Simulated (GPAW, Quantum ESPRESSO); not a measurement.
**P K ELNES/XANES of SnP (I4mm) from DFT**

Do two independent programs agree on the P K edge of SnP (I4mm)? The same cell and functional are run with XSpectra and with GPAW.

Method: core-hole supercells, plane-wave PAW LDA (first program; GPAW 26.7.0 follows as the second), in Quantum ESPRESSO 7.5.

## (1) Starting point

Symmetry: I4mm, No. 107, tetragonal system. Conventional cell: a = 3.831 Å, b = 3.831 Å, c = 5.963 Å, α = 90.00°, β = 90.00°, γ = 90.00°. Nearest to Sn lie 5 P at 2.55 to 2.74 Å. Nearest to P lie 5 Sn at 2.55 to 2.74 Å. Farther neighbours are not listed.

## (2) Ground state of the crystal (Quantum ESPRESSO)

A plain self-consistent run shows whether there is a gap, which decides the set-up of the core-hole run.

The PAW data sets are made with ld1.x, with reconstruction data.

File scf.in:

```
&control
   calculation='scf', prefix='x', pseudo_dir='../pp', outdir='tmp', tprnfor=.true.
/
&system
   ibrav=0, nat=2, ntyp=2, nbnd=14
   ecutwfc=47, ecutrho=280
   occupations='smearing', smearing='mv', degauss=0.015
/
&electrons
   conv_thr=2.0e-08, electron_maxstep=120
   mixing_beta=0.5
/
ATOMIC_SPECIES
Sn 1.0 Sn.lda-dn-kjpaw.UPF
P3 1.0 P.lda-nl-kjpaw.UPF
CELL_PARAMETERS angstrom
  -1.91550000 1.91550000 2.98150000
  1.91550000 -1.91550000 2.98150000
  1.91550000 1.91550000 -2.98150000
ATOMIC_POSITIONS crystal
Sn   0.00000000 0.00000000 0.00000000
P3   0.42800000 0.42800000 0.00000000
K_POINTS automatic
10 10 10 0 0 0
```

Command:

```console
$ OMP_NUM_THREADS=1 mpirun --oversubscribe --bind-to none -np 4 pw.x -nk 4 -in scf.in > scf.out
```

The log of the run:

```text
     [... banner and references ...]
using ibrav=0 with symmetry is DISCOURAGED, use correct ibrav instead

     G-vector sticks info
     --------------------

     Using Slab Decomposition

     bravais-lattice index     =            0
     lattice parameter (alat)  =       7.6125  a.u.
     unit-cell volume          =     295.2947 (a.u.)^3
     number of atoms/cell      =            2
     number of atomic types    =            2
     number of electrons       =        19.00
     number of Kohn-Sham states=           14
     kinetic-energy cutoff     =      47.0000  Ry
     charge density cutoff     =     280.0000  Ry
     scf convergence threshold =      2.0E-08
     mixing beta               =       0.5000
     number of iterations used =            8  plain     mixing
     Exchange-correlation= SLA  PZ   NOGX NOGC
                           (   1   1   0   0   0   0   0)

     celldm(1)=   7.612483  celldm(2)=   0.000000  celldm(3)=   0.000000
     celldm(4)=   0.000000  celldm(5)=   0.000000  celldm(6)=   0.000000

     crystal axes: (cart. coord. in units of alat)
               a(1) = (  -0.475505   0.475505   0.740129 )
               a(2) = (   0.475505  -0.475505   0.740129 )
               a(3) = (   0.475505   0.475505  -0.740129 )

     reciprocal axes: (cart. coord. in units 2 pi/alat)
               b(1) = (  0.000000  1.051515  0.675558 )
               b(2) = (  1.051515  0.000000  0.675558 )
               b(3) = (  1.051515  1.051515  0.000000 )

     PseudoPot. #1 for Sn:     Pseudo is Projector augmented-wave + core cor, Zval = 14.0

     ../pp/P.lda-nl-kjpaw.UPF
     Pseudo is Projector augmented-wave + core cor, Zval =  5.0
     Shape of augmentation charge: PSQ
     Using radial grid of 1147 points,  4 beta functions with:
                l(1) =   0
                l(2) =   0
                l(3) =   1
                l(4) =   1
     Q(r) pseudized with 0 coefficients

     atomic species   valence    mass     pseudopotential
     Sn               14.00     1.00000     Sn( 1.00)
     P3                5.00     1.00000     P ( 1.00)

      8 Sym. Ops. (no inversion) found

   Cartesian axes

     site n.     atom                  positions (alat units)
         1        Sn     tau(   1) = (   0.0000000   0.0000000   0.0000000  )
         2        P3     tau(   2) = (  -0.0000000  -0.0000000   0.6335503  )

     number of k points=   102  Marzari-Vanderbilt smearing, width (Ry)=  0.0150

     Number of k-points >= 100: set verbosity='high' to print them.

     Dense  grid:    23375 G-vectors     FFT dimensions: (  45,  45,  45)

     Smooth grid:    12833 G-vectors     FFT dimensions: (  36,  36,  36)

     Initial potential from superposition of free atoms

     starting charge      18.9988, renormalised to      19.0000
     Starting wfcs are   13 randomized atomic wfcs +    1 random wfcs
     Checking if some PAW data can be deallocated...

     per-process dynamical memory:    33.0 Mb

     Self-consistent Calculation

     iteration #  1     ecut=    47.00 Ry     beta= 0.50
     Davidson diagonalization with overlap
     ethr =  1.00E-02,  avg # of iterations =  4.5

     Threshold (ethr) on eigenvalues was too large:
     Diagonalizing with lowered threshold

     Davidson diagonalization with overlap
     ethr =  2.65E-04,  avg # of iterations =  2.5

     total energy              =    -484.60458668 Ry
     estimated scf accuracy    <       0.04916592 Ry

     iteration #  2     ecut=    47.00 Ry     beta= 0.50
     Davidson diagonalization with overlap
     ethr =  2.59E-04,  avg # of iterations =  2.0

     total energy              =    -484.61511831 Ry
     estimated scf accuracy    <       0.00472885 Ry

     iteration #  3     ecut=    47.00 Ry     beta= 0.50
     Davidson diagonalization with overlap
     ethr =  2.49E-05,  avg # of iterations =  3.1

     total energy              =    -484.61558211 Ry
     estimated scf accuracy    <       0.00073745 Ry

     iteration #  4     ecut=    47.00 Ry     beta= 0.50
     Davidson diagonalization with overlap
     ethr =  3.88E-06,  avg # of iterations =  3.2

     total energy              =    -484.61561190 Ry
     estimated scf accuracy    <       0.00001193 Ry

     iteration #  5     ecut=    47.00 Ry     beta= 0.50
     Davidson diagonalization with overlap
     ethr =  6.28E-08,  avg # of iterations =  2.6

     total energy              =    -484.61561676 Ry
     estimated scf accuracy    <       0.00000059 Ry

     iteration #  6     ecut=    47.00 Ry     beta= 0.50
     Davidson diagonalization with overlap
     ethr =  3.08E-09,  avg # of iterations =  2.6

     total energy              =    -484.61561691 Ry
     estimated scf accuracy    <       0.00000003 Ry

     iteration #  7     ecut=    47.00 Ry     beta= 0.50
     Davidson diagonalization with overlap
     ethr =  1.78E-10,  avg # of iterations =  2.8

     End of self-consistent calculation

     Number of k-points >= 100: set verbosity='high' to print the bands.

     the Fermi energy is     9.8190 ev

!    total energy              =    -484.61561692 Ry
     total all-electron energy =    -13026.071656 Ry
     estimated scf accuracy    <          4.5E-09 Ry
     smearing contrib. (-TS)   =       0.00018862 Ry
     internal energy E=F+TS    =    -484.61580555 Ry

     The total energy is F=E-TS. E is the sum of the following terms:
     one-electron contribution =     -53.08577420 Ry
     hartree contribution      =      40.68011650 Ry
     xc contribution           =     -51.76144917 Ry
     ewald contribution        =    -109.69535743 Ry
     one-center paw contrib.   =    -310.75334124 Ry

     convergence has been achieved in   7 iterations

     Forces acting on atoms (cartesian axes, Ry/au):

     atom    1 type  1   force =    -0.00000000   -0.00000000   -0.01141310
     atom    2 type  2   force =     0.00000000    0.00000000    0.01141310

     Total force =     0.016141     Total SCF correction =     0.000122

     XML data file, charge density, pseudopotentials, collected wavefunctions

=------------------------------------------------------------------------------=
   JOB DONE.
=------------------------------------------------------------------------------=
```

The job ended after 8.8 s (4 MPI ranks of Arm Neoverse V2, shared host; peak memory 0.08 GiB; 35 s of CPU time).

Absorbing atoms carry a label of their own (element plus a letter or digit), as the spectrum program needs them as separate species.

The mesh shows no gap, so the system is treated as a metal and the core electron is put at the Fermi level (neutral cell).

## (3) Spectrum without a core hole, P atom 2 (Quantum ESPRESSO)

This cheap baseline ignores the attraction of the hole: it shows the absorber's empty states as they are in the ground state.

The absorber has 1 Sn at 2.55 Å and 4 Sn at 2.74 Å (distorted square pyramidal, site symmetry 4mm).

File xspectra.in:

```
&input_xspectra
   calculation='xanes_dipole', edge='K'
   prefix='x', outdir='tmp', xiabs=2, xe0=9.819
   xonly_plot=.false., x_save_file='xanes.sav'
   xniter=3000, xcheck_conv=20, xerror=0.005
   xcoordcrys=.false., xepsilon(1)=1, xepsilon(2)=0, xepsilon(3)=0
/
&plot
   xnepoint=413, xemin=-10, xemax=45, terminator=.true., cut_occ_states=.true.
   xgamma=0.4
/
&pseudos
   filecore='../P.wfc'
/
&cut_occ
   cut_desmooth=0.1, cut_stepl=0.05, cut_stepu=0.05, cut_ierror=1e-5
/
11 11 11 0 0 0
```

Command:

```console
$ OMP_NUM_THREADS=1 mpirun --oversubscribe --bind-to none -np 4 xspectra.x -nk 4 -in xspectra.in > xspectra.out
```

The log of the run:

```text
     [... banner and references ...]
Reading input_file

     calculation: xanes_dipole

     xepsilon  [cartesian coordinates]:   1.000000   0.000000   0.000000

     xonly_plot: FALSE
        => complete calculation: Lanczos + spectrum plot

     filecore (core-wavefunction file): ../P.wfc

     main plot parameters:
        cut_occ_states: TRUE
        gamma_mode:  constant
        -> using xgamma [eV]:  0.40
        xemin [eV]: -10.00
        xemax [eV]:  45.00
        xnepoint:  413
        xe0 [eV]:   9.819000 (energy zero read in input file)

[...]
Results of STEP 1 successfully written in x_save_file
     x_save_file name:
     ->  xanes.sav
     x_save_file version:  2

     ... End STEP 1 ...

     ... Begin STEP 2 ...

     The spectrum is calculated using the following parameters:
        xe0 [eV]:    9.8190
        the occupied states are elimintate from the spectrum
        xemin [eV]: -10.00
        xemax [eV]:  45.00
        xnepoint:  413
        constant broadening parameter [eV]:    0.400
        Core level energy [eV]:  -2146.
         (from electron binding energy of neutral atoms in X-ray data booklet)

     Cross-section successfully written in xanes.dat

     ... End STEP 2 ...

                                END JOB XSpectra
```

Elapsed: 3 min, on 4 MPI ranks; peak memory 0.13 GiB.

The P K spectrum, P atom 2, no core hole (energy from the energy zero of the input (xe0, at the border of filled and empty states); intensity scaled to a mean of 1 over the first 20 eV; the points at xe0, where the cut of filled states can leave a spike, are interpolated; polarised curves are means over the symmetry-equivalent atoms):

```tsv
E (eV)	isotropic	ε ⊥ c	ε ∥ c
-2.0	0.07	0.07	0.05
-1.5	0.09	0.09	0.07
-1.0	0.12	0.14	0.09
-0.5	0.20	0.23	0.13
0.0	0.49	0.59	0.28
0.5	0.84	1.04	0.44
1.0	0.99	1.24	0.50
1.5	0.75	0.84	0.58
2.0	0.77	0.72	0.87
2.5	1.04	0.90	1.31
3.0	1.36	1.17	1.75
3.5	1.49	1.39	1.71
4.0	1.63	1.65	1.60
4.5	1.86	1.92	1.75
5.0	1.81	1.82	1.81
5.5	1.75	1.76	1.73
6.0	1.66	1.73	1.51
6.5	1.47	1.49	1.43
7.0	1.33	1.42	1.16
7.5	1.39	1.54	1.09
8.0	1.13	1.29	0.80
8.5	0.91	1.07	0.59
9.0	0.78	0.87	0.58
9.5	0.68	0.74	0.54
10.0	0.62	0.65	0.55
10.5	0.62	0.60	0.66
11.0	0.64	0.54	0.85
11.5	0.71	0.53	1.08
12.0	0.76	0.54	1.20
12.5	0.82	0.62	1.22
13.0	0.85	0.78	0.98
13.5	0.90	0.91	0.88
14.0	0.85	0.82	0.91
14.5	0.77	0.74	0.83
15.0	0.78	0.76	0.82
15.5	0.86	0.79	1.00
16.0	0.91	0.86	1.01
16.5	0.88	0.87	0.92
17.0	0.82	0.80	0.87
17.5	0.77	0.76	0.81
18.0	0.78	0.79	0.76
18.5	0.87	0.86	0.89
19.0	0.80	0.78	0.83
19.5	0.74	0.71	0.79
20.0	0.73	0.69	0.81
20.5	0.78	0.79	0.75
21.0	0.76	0.78	0.70
21.5	0.80	0.84	0.74
22.0	0.80	0.82	0.76
22.5	0.79	0.86	0.65
23.0	0.87	0.96	0.69
23.5	0.84	0.92	0.68
24.0	0.92	1.02	0.72
24.5	1.02	1.12	0.80
25.0	1.10	1.20	0.91
25.5	1.16	1.22	1.02
26.0	1.20	1.24	1.12
26.5	1.19	1.21	1.16
27.0	1.09	1.07	1.12
27.5	1.04	1.05	1.02
28.0	1.00	1.02	0.97
28.5	0.89	0.92	0.85
29.0	0.80	0.81	0.78
29.5	0.82	0.78	0.88
30.0	0.85	0.81	0.94
30.5	0.87	0.84	0.92
31.0	0.94	0.92	0.99
31.5	1.07	1.05	1.12
32.0	1.10	1.06	1.16
```

Main maxima below 24 eV (height): 0.9 eV (1.00), 4.6 eV (1.87), 7.5 eV (1.39), 13.5 eV (0.90), 16.3 eV (0.93) and 23.0 eV (0.87). A K edge sees empty p states on the absorber.

## (4) Another broadening

The final state's lifetime shortens with energy, so measured features broaden above the edge; the saved Lanczos coefficients are redrawn with a width that grows.

File xspectra_plot.in:

```
&input_xspectra
   calculation='xanes_dipole', edge='K'
   prefix='x', outdir='tmp', xiabs=2, xe0=9.819
   xonly_plot=.true., x_save_file='xanes.sav'
   xniter=3000, xcheck_conv=20, xerror=0.005
   xcoordcrys=.false., xepsilon(1)=1, xepsilon(2)=0, xepsilon(3)=0
/
&plot
   xnepoint=413, xemin=-10, xemax=45, terminator=.true., cut_occ_states=.true.
   gamma_mode='variable', gamma_energy(1)=4, gamma_energy(2)=25, gamma_value(1)=0.3, gamma_value(2)=2.5
/
&pseudos
   filecore='../P.wfc'
/
&cut_occ
   cut_desmooth=0.1, cut_stepl=0.05, cut_stepu=0.05, cut_ierror=1e-5
/
11 11 11 0 0 0
```

Command:

```console
$ OMP_NUM_THREADS=1 xspectra.x -in xspectra_plot.in > xspectra_plot.out
```

The log of the run:

```text
     [... banner and references ...]
Reading input_file
     -------------------------------------------------------------------------

     calculation: xanes_dipole

     xonly_plot: TRUE
        => only the spectrum plot

     main plot parameters:
        cut_occ_states: TRUE
        gamma_mode:  variable
        -> first, constant up to point ( 4.00, 0.30) [eV]
        -> then, linear up to point (25.00, 2.50) [eV]
        -> finally, constant up to xemax
        xemin [eV]: -10.00
        xemax [eV]:  45.00
        xnepoint:  413
[...]
xemin [eV]: -10.00
        xemax [eV]:  45.00
        xnepoint:  413
        energy-dependent broadening parameter:
         -> first, constant up to point ( 4.00, 0.30) [eV]
         -> then, linear up to point (25.00, 2.50) [eV]
         -> finally, constant up to xemax
        Core level energy [eV]:  -2146.
         (from electron binding energy of neutral atoms in X-ray data booklet)

     Cross-section successfully written in xanes.dat

     -------------------------------------------------------------------------
                                END JOB XSpectra
     -------------------------------------------------------------------------
[key lines of the parts left out:]
Fermi level [eV]:  10.1413
```

The job ended after 23 s (1 MPI rank; peak memory 0.13 GiB).

With a Lorentzian half width 0.3 eV up to 4 eV, rising linearly to 2.5 eV at 25 eV, the maxima are 0.9 eV (1.09) and 4.6 eV (1.91).

## (5) Reference energy of the supercell (Quantum ESPRESSO)

The photon energy needs a difference of total energies, so the cell and mesh of the coming hole run are first run without a hole.

File scf.in:

```
&control
   calculation='scf', prefix='x', pseudo_dir='../pp', outdir='tmp', tprnfor=.true.
/
&system
   ibrav=0, nat=8, ntyp=2, nbnd=47
   ecutwfc=47, ecutrho=280
   occupations='smearing', smearing='mv', degauss=0.015
/
&electrons
   conv_thr=8.0e-08, electron_maxstep=120
   mixing_beta=0.5
/
ATOMIC_SPECIES
Sn 1.0 Sn.lda-dn-kjpaw.UPF
P 1.0 P.lda-nl-kjpaw.UPF
CELL_PARAMETERS angstrom
  3.83100000 -3.83100000 0.00000000
  -3.83100000 -3.83100000 0.00000000
  0.00000000 3.83100000 -5.96300000
ATOMIC_POSITIONS crystal
Sn   0.00000000 0.00000000 0.00000000
Sn   0.75000000 0.25000000 0.50000000
Sn   0.50000000 0.50000000 0.00000000
Sn   0.25000000 0.75000000 0.50000000
P    0.78600000 0.78600000 0.57200000
P    0.53600000 0.03600000 0.07200000
P    0.28600000 0.28600000 0.57200000
P    0.03600000 0.53600000 0.07200000
K_POINTS automatic
5 5 5 0 0 0
```

Command:

```console
$ OMP_NUM_THREADS=1 mpirun --oversubscribe --bind-to none -np 4 pw.x -nk 4 -in scf.in > scf.out
```

The log of the run:

```text
     [... banner and references ...]
[banner, memory and clock lines left out]
Found identity + ( -0.2500  0.2500 -0.5000) symmetry
     This is a supercell, fractional translations are disabled
     using ibrav=0 with symmetry is DISCOURAGED, use correct ibrav instead

     G-vector sticks info

     bravais-lattice index     =            0
     lattice parameter (alat)  =      10.2383  a.u.
     unit-cell volume          =    1181.1790 (a.u.)^3
[...]
atom    1 type  1   force =     0.00000000   -0.00000000   -0.01081188
     atom    2 type  1   force =     0.00000000   -0.00000000   -0.01064699
     atom    3 type  1   force =     0.00000000   -0.00000000   -0.01070291
[...]
atom    7 type  2   force =     0.00000000    0.00000000    0.01068722
     atom    8 type  2   force =     0.00000000    0.00000000    0.01071469

     Total force =     0.030271     Total SCF correction =     0.000535

     XML data file, charge density, pseudopotentials, collected wavefunctions
[key lines of the parts left out:]
!    total energy              =   -1938.46476503 Ry
the Fermi energy is     9.7319 ev
convergence has been achieved in   8 iterations
```

It took 28 s on 4 MPI ranks; peak memory 0.21 GiB; 1.9 min of CPU time.

Reference energy: -708914.966 eV with the cores included.

## (6) The atom with a core hole (Quantum ESPRESSO)

The frozen core must hold the hole, so the absorber gets a data set of its own.

File P.lda-nl-kjpaw-1sch.ld1.in:

```
&input
   title='P', zed=15., rel=1, iswitch=3, dft='PZ',
   config='1s1 2s2 2p6 3s2 3p4 3d-1'
/
&inputp
   file_pseudopw='P.lda-nl-kjpaw-1sch.UPF', author='',
   lpaw=.true.,
   pseudotype=3,
   lloc=2,
   which_augfun='PSQ',
   rmatch_augfun_nc=.true.,
   nlcc=.true.,
   new_core_ps=.true.,
   rcore=1.5,
   tm=.true.,
   zval=6,
   lgipaw_reconstruction=.true., use_paw_as_gipaw=.true.
/
5
3S  1  0  2.00  0.00  1.50  1.80  0.0
3S  1  0  0.00  6.00  1.50  1.80  0.0
3P  2  1  4.00  0.00  1.50  1.80  0.0
3P  2  1  0.00  3.00  1.50  1.80  0.0
3D  3  2  0.00  1.50  1.70  1.70  0.0
```

Command:

```console
$ ld1.x < P.lda-nl-kjpaw-1sch.ld1.in > P.lda-nl-kjpaw-1sch.ld1.out
```

The log of the run:

```text
     [... banner and references ...]
PAW data will be used for GIPAW calculation
     --------------------------- All-electron run ----------------------------

     P
     scalar relativistic calculation

     atomic number is 15.00
     dft =PZ   lsd =0 sic =0 latt =0  beta=0.20 tr2=1.0E-14
     Exchange-correlation= PZ
                           (   1   1   0   0   0   0   0)
     mesh =1147 r(mesh) = 101.18493 a.u. xmin = -7.00 dx = 0.01250
     1 Ry =  13.60569312 eV, c = 137.03599908

     n l     nl                  e(Ry)          e(Ha)          e(eV)
     1 0     1S 1( 1.00)      -163.7763       -81.8882     -2228.2904
     2 0     2S 1( 2.00)       -14.8220        -7.4110      -201.6636
     2 1     2P 1( 6.00)       -11.5412        -5.7706      -157.0255
[...]
final scf error:  6.1E-15 reached in  27 iterations

     Etot =    -523.851465 Ry,    -261.925733 Ha,   -7127.362277 eV

     Ekin =     524.435591 Ry,     262.217796 Ha,    7135.309719 eV
     Encl =   -1280.050282 Ry,    -640.025141 Ha,  -17415.971312 eV
     Eh   =     268.339710 Ry,     134.169855 Ha,    3650.947742 eV
     Exc  =     -36.576485 Ry,     -18.288242 Ha,    -497.648426 eV

     normalization and overlap integrals

     s(1S/1S) =  1.000000  <r> =   0.1019  <r2> =    0.0139  r(max) =   0.0667
     s(1S/2S) = -0.000983
     s(1S/3S) = -0.000305
     s(2S/2S) =  1.000000  <r> =   0.4946  <r2> =    0.2911  r(max) =   0.4033
     s(2S/3S) = -0.000162
     s(2P/2P) =  1.000000  <r> =   0.4452  <r2> =    0.2476  r(max) =   0.3261
     s(2P/3P) = -0.000118
     s(3S/3S) =  1.000000  <r> =   1.7332  <r2> =    3.5039  r(max) =   1.4433
     s(3P/3P) =  1.000000  <r> =   2.0637  <r2> =    5.1366  r(max) =   1.5951

[...]
final scf error:  6.1E-15 reached in  27 iterations

     Etot =    -523.851465 Ry,    -261.925733 Ha,   -7127.362277 eV

     Ekin =     524.435591 Ry,     262.217796 Ha,    7135.309719 eV
     Encl =   -1280.050282 Ry,    -640.025141 Ha,  -17415.971312 eV
     Eh   =     268.339710 Ry,     134.169855 Ha,    3650.947742 eV
     Exc  =     -36.576485 Ry,     -18.288242 Ha,    -497.648426 eV

     normalization and overlap integrals

     s(1S/1S) =  1.000000  <r> =   0.1019  <r2> =    0.0139  r(max) =   0.0667
     s(1S/2S) = -0.000983
     s(1S/3S) = -0.000305
     s(2S/2S) =  1.000000  <r> =   0.4946  <r2> =    0.2911  r(max) =   0.4033
     s(2S/3S) = -0.000162
     s(2P/2P) =  1.000000  <r> =   0.4452  <r2> =    0.2476  r(max) =   0.3261
     s(2P/3P) = -0.000118
     s(3S/3S) =  1.000000  <r> =   1.7332  <r2> =    3.5039  r(max) =   1.4433
     s(3P/3P) =  1.000000  <r> =   2.0637  <r2> =    5.1366  r(max) =   1.5951

     ------------------------ End of All-electron run ------------------------

     ---------------------- Testing the pseudopotential ----------------------

     P
     scalar relativistic calculation

     atomic number is 15.00   valence charge is  6.00
     dft = SLA  PZ   NOGX NOGC   lsd =0 sic =0 latt =0  beta=0.20 tr2=1.0E-14
     mesh =1147 r(mesh) = 101.18493 xmin = -7.00 dx = 0.01250

     n l     nl             e AE (Ry)        e PS (Ry)    De AE-PS (Ry)
     1 0     3S   1( 2.00)       -1.21171       -1.21172        0.00000
     2 1     3P   1( 4.00)       -0.53096       -0.53096        0.00000

     eps = 6.0E-15  iter =  3

     Etot =    -523.851465 Ry,    -261.925733 Ha,   -7127.362277 eV
     Etotps =   -51.540370 Ry,     -25.770185 Ha,    -701.242461 eV

     Ekin =      26.292594 Ry,      13.146297 Ha,     357.728964 eV
     Encl =     -58.025699 Ry,     -29.012850 Ha,    -789.479861 eV
     Ehrt =      16.769217 Ry,       8.384609 Ha,     228.156827 eV
     Ecxc =     -36.576482 Ry,     -18.288241 Ha,    -497.648392 eV
     (Ecc =      -0.385218 Ry,      -0.192609 Ha,      -5.241152 eV)

     ---------------------- End of pseudopotential test ----------------------
```

Elapsed: 0.65 s, on 1 MPI rank; peak memory 0.12 GiB.

Removing the core electron and adding it to the valence shell costs the free atom 2145.9 eV.

(Part 1 of 4 ends here.)

[Banner, clock and machine lines of the logs are left out without a mark of their own.]

[Logs are printed without paths, hosts, clocks, repeated set-up lines and the standing remarks that a program may print on its own settings, such as how far it seeks lower states.]

[Hosts, paths, dates, database ids (printed as entryN), source tags and the programs' standing remarks are cut or masked in the printed files.]

[Lists of maxima count a maximum above −3 eV only where it reaches 4 % of the highest in the window and stands out from its surroundings by 2 % of it (1.5 % where it reaches 55 %); shoulders and weaker maxima are passed over, and of the rest the first, up to two pre-edge ones and the few strongest are named.]
